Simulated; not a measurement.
## SiC (Moissanite, P6_3mc): mode 10 E1 against carriers, fitted and tested on a withheld row

System: SiC (Moissanite, P6_3mc), 2 C and 2 Si in the cell. Cell as run: a = 3.056, b = 3.056, c = 5.016 Å, angles 90.0, 90.0, 120.0°, 4 atoms. From the study “SiC (Moissanite, P6_3mc): zone-centre modes against carrier density”.

Method: DFT LDA, scalar-relativistic, plane waves, PAW; PAW set soft_1. Settings shared by all rows: cutoff 420 eV. At 2 and 10 × 10²⁰ cm⁻³ the coarser mesh moves the optical modes by up to 1.45 cm⁻¹, a measure of the error left by the mesh there. The response is adiabatic: the carriers follow the ions at once. Where they cannot, as for a zone-centre mode faster than their scattering, measured shifts differ, and line shapes are not given here. The background stands for dopants without their size, scattering or local bonds, and the cell is that of the neutral crystal, although carriers also change the volume at rest, which would shift the modes as well. In a polar crystal the carriers also screen the field of the longitudinal modes, often the largest effect; only modes without that field are treated here.

Electrons count positive and holes negative; without the LO-TO term; modes are tracked from the neutral crystal by their patterns, and those within 0.3 cm⁻¹ of each other stand once; the cell of the neutral crystal is kept and the atoms are relaxed where symmetry leaves them free; all runs use 26×26×15 k points and Fermi-Dirac smearing of 0.03 eV.

The table, with one value held back:

| carriers (10²⁰ cm⁻³) | mode 10 E1 (cm⁻¹) |
| --- | --- |
| 0 | 801.32 |
| 1 | 800.71 |
| 2 | 800.12 |
| 4 | 798.93 |
| 6 | ? |
| 10 | 795.40 |
| 15 | 792.85 |

Choose a law, fit it, and give the withheld mode 10 E1 (carriers = 6 10²⁰ cm⁻³).

**Law.** No simple law fixes the shift; it is smooth in the density once the band edge is well sampled, so an empirical parabola is fitted to the doped rows. In symbols, ω = c0 + c1 x + c2 x², x in 10²⁰ cm⁻³, with mode 10 E1 in cm⁻¹.

**Fit.** Least squares on 5 rows gives c0 = 801.38, c1 = -0.64403 and c2 = 0.0049662.

| carriers (10²⁰ cm⁻³) | computed | fit | computed − fit |
| --- | --- | --- | --- |
| 1 | 800.71 | 800.741 | -0.031 |
| 2 | 800.12 | 800.112 | 0.008 |
| 4 | 798.93 | 798.883 | 0.047 |
| 10 | 795.40 | 795.436 | -0.036 |
| 15 | 792.85 | 792.837 | 0.013 |

At x = 4 the slope c1 + 2 c2 x is -0.604 cm⁻¹ for each 10²⁰ cm⁻³.

**Prediction.** At carriers = 6 10²⁰ cm⁻³ the law predicts 797.695 cm⁻¹. The computed value is 797.74 cm⁻¹, 0.045 above the prediction (under 0.1 % of it). The row lies between fitted rows, so this is an interpolation. The miss is 1.5 times the rms residual of the fit, 0.031.

Measured cost of this study's runs, whether or not they are used above (LDA, SiC, 4 atoms, cutoff 420 eV), all on 8 threads of Arm Neoverse V2, shared host:

| run | charge | k-mesh | runs | wall time |
| --- | --- | --- | --- | --- |
| cell relaxation | 0 | 9×9×4 to 12×12×6 | 3 | 1.6 to 1.7 s each |
| relaxation of atoms | -0.06087 to 0 | 26×26×15 | 7 | 6.5 to 12 s each |
| DFPT phonons | -0.06087 to 0 | 21×21×12 to 26×26×15 | 9 | 37 to 71 s each |

[Hosts, paths, dates, database ids (printed as entryN), source tags and the programs' standing remarks are cut or masked in the printed files.]
